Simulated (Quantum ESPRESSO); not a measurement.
# Ba2FeReO6: which magnetic order is lowest, part 2 of 2

Aim: find out which collinear order of Ba2FeReO6 costs least.

Quantum ESPRESSO 7.5; LDA; plane waves with GBRV 1.5 LDA potentials, no spin-orbit coupling.

So far, absolute magnetization (μB): step 2 (run 1 (ferro ++)) 4.85.

## (3) Run 2, typed as ferri +−

Contents of pw.in:

```
&CONTROL
  calculation = 'scf'
  prefix = 'pwscf'
  outdir = './tmp'
  pseudo_dir = './pseudo'
  disk_io = 'nowf'
/
&SYSTEM
  ibrav = 0
  nat = 10
  ntyp = 4
  ecutwfc = 40
  ecutrho = 280
  nbnd = 58
  occupations = 'smearing'
  smearing = 'fd'
  degauss = 0.00367493
  nspin = 2
  starting_magnetization(1) = 0
  starting_magnetization(2) = 0.25
  starting_magnetization(3) = -0.1333
  starting_magnetization(4) = 0
/
&ELECTRONS
  conv_thr = 2d-08
  electron_maxstep = 150
  mixing_beta = 0.3
/
ATOMIC_SPECIES
Ba    137.3270 ba_lda_v1.uspp.F.UPF
Fe     55.8450 fe_lda_v1.5.uspp.F.UPF
Re    186.2070 re_lda_v1.2.uspp.F.UPF
O      15.9990 o_lda_v1.2.uspp.F.UPF
CELL_PARAMETERS angstrom
   0.0000000000    4.0796711311    4.0796711311
   4.0796711311    0.0000000000    4.0796711311
   4.0796711311    4.0796711311    0.0000000000
ATOMIC_POSITIONS crystal
Ba      0.2500000000    0.2500000000    0.2500000000
Ba      0.7500000000    0.7500000000    0.7500000000
Fe      0.0000000000    0.0000000000    0.0000000000
Re      0.5000000000    0.5000000000    0.5000000000
O       0.7431390000    0.2568610000    0.7431390000
O       0.2568610000    0.7431390000    0.2568610000
O       0.2568610000    0.7431390000    0.7431390000
O       0.2568610000    0.2568610000    0.7431390000
O       0.7431390000    0.2568610000    0.2568610000
O       0.7431390000    0.7431390000    0.2568610000
K_POINTS automatic
4 4 4 0 0 0
```

On the command line:

```sh
$ OMP_NUM_THREADS=1 mpirun -n 4 pw.x -nk 4 -in pw.in > pw.out
```

The program printed:

```text
[banner, memory and clock lines left out]
Program PWSCF v.7.5 starts

     Message from routine setup:
     using ibrav=0 with symmetry is DISCOURAGED, use correct ibrav instead

     bravais-lattice index     =            0
     lattice parameter (alat)  =      10.9028  a.u.
     unit-cell volume          =     916.4358 (a.u.)^3
     number of atoms/cell      =           10
     number of atomic types    =            4
     number of electrons       =        87.00
     number of Kohn-Sham states=           58
     kinetic-energy cutoff     =      40.0000  Ry
     charge density cutoff     =     280.0000  Ry
     scf convergence threshold =      2.0E-08
     mixing beta               =       0.3000
     number of iterations used =            8  plain     mixing
     Exchange-correlation= SLA  PZ   NOGX NOGC
                           (   1   1   0   0   0   0   0)

     celldm(1)=  10.902824  celldm(2)=   0.000000  celldm(3)=   0.000000
     celldm(4)=   0.000000  celldm(5)=   0.000000  celldm(6)=   0.000000

     crystal axes: (cart. coord. in units of alat)
               a(1) = (   0.000000   0.707107   0.707107 )
               a(2) = (   0.707107   0.000000   0.707107 )
               a(3) = (   0.707107   0.707107   0.000000 )

     reciprocal axes: (cart. coord. in units 2 pi/alat)
               b(1) = ( -0.707107  0.707107  0.707107 )
               b(2) = (  0.707107 -0.707107  0.707107 )
               b(3) = (  0.707107  0.707107 -0.707107 )

     PseudoPot. # 1 for Ba read from file:
     ba_lda_v1.uspp.F.UPF
     Pseudo is Ultrasoft + core correction, Zval = 10.0

     PseudoPot. # 2 for Fe read from file:
     fe_lda_v1.5.uspp.F.UPF
     Pseudo is Ultrasoft + core correction, Zval = 16.0

     PseudoPot. # 3 for Re read from file:
     re_lda_v1.2.uspp.F.UPF
     Pseudo is Ultrasoft + core correction, Zval = 15.0

     PseudoPot. # 4 for O  read from file:
     o_lda_v1.2.uspp.F.UPF
     Pseudo is Ultrasoft + core correction, Zval =  6.0

     atomic species   valence    mass     pseudopotential
     Ba               10.00   137.32700     Ba( 1.00)
     Fe               16.00    55.84500     Fe( 1.00)
     Re               15.00   186.20700     Re( 1.00)
     O                 6.00    15.99900     O ( 1.00)

     Starting magnetic structure
     atomic species   magnetization
     Ba              0.000
     Fe              0.250
     Re             -0.133
     O               0.000

     48 Sym. Ops., with inversion, found

   Cartesian axes

     site n.     atom                  positions (alat units)
         1        Ba     tau(   1) = (   0.3535534   0.3535534   0.3535534  )
         2        Ba     tau(   2) = (   1.0606602   1.0606602   1.0606602  )
         3        Fe     tau(   3) = (   0.0000000   0.0000000   0.0000000  )
         4        Re     tau(   4) = (   0.7071068   0.7071068   0.7071068  )
         5        O      tau(   5) = (   0.7071068   1.0509573   0.7071068  )
         6        O      tau(   6) = (   0.7071068   0.3632563   0.7071068  )
         7        O      tau(   7) = (   1.0509573   0.7071068   0.7071068  )
         8        O      tau(   8) = (   0.7071068   0.7071068   0.3632563  )
         9        O      tau(   9) = (   0.3632563   0.7071068   0.7071068  )
        10        O      tau(  10) = (   0.7071068   0.7071068   1.0509573  )

     number of k points=     8  Fermi-Dirac smearing, width (Ry)=  0.0037
                       cart. coord. in units 2pi/alat
        k(    1) = (   0.0000000   0.0000000   0.0000000), wk =   0.0156250
        k(    2) = (   0.1767767   0.1767767  -0.1767767), wk =   0.1250000
        k(    3) = (  -0.3535534  -0.3535534   0.3535534), wk =   0.0625000
        k(    4) = (   0.3535534   0.0000000   0.0000000), wk =   0.0937500
        k(    5) = (  -0.1767767  -0.5303301   0.5303301), wk =   0.3750000
        k(    6) = (   0.0000000  -0.3535534   0.3535534), wk =   0.1875000
        k(    7) = (  -0.7071068   0.0000000   0.0000000), wk =   0.0468750
        k(    8) = (  -0.7071068   0.3535534   0.0000000), wk =   0.0937500

     Dense  grid:    72377 G-vectors     FFT dimensions: (  60,  60,  60)

     Smooth grid:    31139 G-vectors     FFT dimensions: (  45,  45,  45)

     Check: negative core charge=   -0.000011
     Generating pointlists ...
     new r_m :   0.2063 (alat units)  2.2491 (a.u.) for type    1
     new r_m :   0.1498 (alat units)  1.6337 (a.u.) for type    2
     new r_m :   0.1418 (alat units)  1.5464 (a.u.) for type    3
     new r_m :   0.1418 (alat units)  1.5464 (a.u.) for type    4

     Initial potential from superposition of free atoms

     starting charge      85.4745, renormalised to      87.0000

     negative rho (up, down):  1.571E-01 1.750E-01
     Starting wfcs are   76 randomized atomic wfcs

     Self-consistent Calculation

     iteration #  1     ecut=    40.00 Ry     beta= 0.30
     Davidson diagonalization with overlap
     ethr =  1.00E-02,  avg # of iterations =  2.0

     negative rho (up, down):  1.638E-01 1.765E-01

     total energy              =    -774.26209024 Ry
     estimated scf accuracy    <       6.19892398 Ry

     total magnetization       =     3.00 Bohr mag/cell
     absolute magnetization    =     3.16 Bohr mag/cell

     iteration #  2     ecut=    40.00 Ry     beta= 0.30
     Davidson diagonalization with overlap
     ethr =  7.13E-03,  avg # of iterations =  3.8

     negative rho (up, down):  1.604E-01 1.719E-01

     total energy              =    -773.73480098 Ry
     estimated scf accuracy    <      32.56894423 Ry

     total magnetization       =    -0.06 Bohr mag/cell
     absolute magnetization    =     0.50 Bohr mag/cell

     [... further iterations left out ...]

     iteration # 14     ecut=    40.00 Ry     beta= 0.30
     Davidson diagonalization with overlap
     ethr =  1.98E-09,  avg # of iterations =  2.8

     negative rho (up, down):  1.694E-01 1.547E-01

     total energy              =    -776.18169579 Ry
     estimated scf accuracy    <       0.00001304 Ry

     total magnetization       =     3.04 Bohr mag/cell
     absolute magnetization    =     4.84 Bohr mag/cell

     iteration # 15     ecut=    40.00 Ry     beta= 0.30
     Davidson diagonalization with overlap
     ethr =  1.98E-09,  avg # of iterations =  1.6

     negative rho (up, down):  1.694E-01 1.547E-01

     Magnetic moment per site  (integrated on atomic sphere of radius R)
     atom   1 (R=0.206)  charge=  6.9584  magn= -0.0089
     atom   2 (R=0.206)  charge=  6.9584  magn= -0.0089
     atom   3 (R=0.150)  charge= 13.3433  magn=  3.4682
     atom   4 (R=0.142)  charge=  9.5222  magn= -0.4766
     atom   5 (R=0.142)  charge=  5.4000  magn=  0.0361
     atom   6 (R=0.142)  charge=  5.4000  magn=  0.0361
     atom   7 (R=0.142)  charge=  5.4000  magn=  0.0361
     atom   8 (R=0.142)  charge=  5.4000  magn=  0.0361
     atom   9 (R=0.142)  charge=  5.4000  magn=  0.0361
     atom  10 (R=0.142)  charge=  5.4000  magn=  0.0361

     End of self-consistent calculation

     [... lines left out ...]
     the Fermi energy is    12.1785 ev

!    total energy              =    -776.18169636 Ry
     estimated scf accuracy    <       0.00000001 Ry
     smearing contrib. (-TS)   =      -0.00140654 Ry
     internal energy E=F+TS    =    -776.18028982 Ry

     The total energy is F=E-TS. E is the sum of the following terms:
     one-electron contribution =    -300.56188128 Ry
     hartree contribution      =     199.31708124 Ry
     xc contribution           =    -179.75685925 Ry
     ewald contribution        =    -495.17863053 Ry

     total magnetization       =     3.04 Bohr mag/cell
     absolute magnetization    =     4.85 Bohr mag/cell

     convergence has been achieved in  15 iterations
```

Wall time 51 s (4 MPI ranks of Arm Neoverse V1, shared host); peak memory 1.2 GiB.

Spin moment in the atom's sphere by atom:

```tsv
atom	spin moment in the atom's sphere (μB)
Ba1	-0.01
Ba2	-0.01
Fe3	3.47
Re4	-0.48
O5	0.04
O6	0.04
O7	0.04
O8	0.04
O9	0.04
O10	0.04
```

Numbers from this step:

```
smearing term TS       : 0.01914 eV
magnetization          : 3.042 μB
absolute magnetization : 4.849 μB
final state            : ferrimagnetic
```

## (4) Energies of the orders

An order is kept where moments of 0.15 μB or more survive with the typed signs; meshes match where a doubled cell samples the same k points as the first cell.

Ferrimagnetic means that a moment over 0.15 μB on a transition or rare-earth metal, induced ones included, opposes the net moment. Orders:

```tsv
start	final state	typed order kept	energy over the lowest (meV a seeded atom)	largest site moment (μB)	net moment (μB a cell of the first run)	mesh matched	CPU time (s)
ferro ++	ferrimagnetic	no	0	3.468	3.042	yes	260.2
ferri +-	ferrimagnetic	yes	0	3.468	3.042	yes	203.9
```

## (5) What came out

```yaml
lowest_state_found: ferrimagnetic (from ferro ++ and ferri +-)
largest_site_moment: 3.47 μB
```

1 start left the typed signs, so such an energy belongs to the state reached, not the one typed. This is the lowest of 2 collinear or spinless starts, no proof of the ground state. No Hubbard term acts here. In such compounds local and semilocal functionals without one often delocalise the d electrons, and can shrink or lose moments and miss the size, sign and order of the couplings. The smearing term is large for its width, so states at the Fermi level are partly filled: at this level the cell is a metal or has a gap of a few widths at most.

[Logs and program files are shortened in this print: banners, set-up blocks, solver, clock and traceback lines can be left out without a mark of their own.]

[Logs are printed without paths, hosts, clocks, repeated set-up lines and the standing remarks that a program may print on its own settings, such as how far it seeks lower states.]

[Hosts, paths, dates, database ids (printed as entryN), source tags and the programs' standing remarks are cut or masked in the printed files.]

[Where a cell is said to come from a database of computed structures, the database is the Materials Project.]
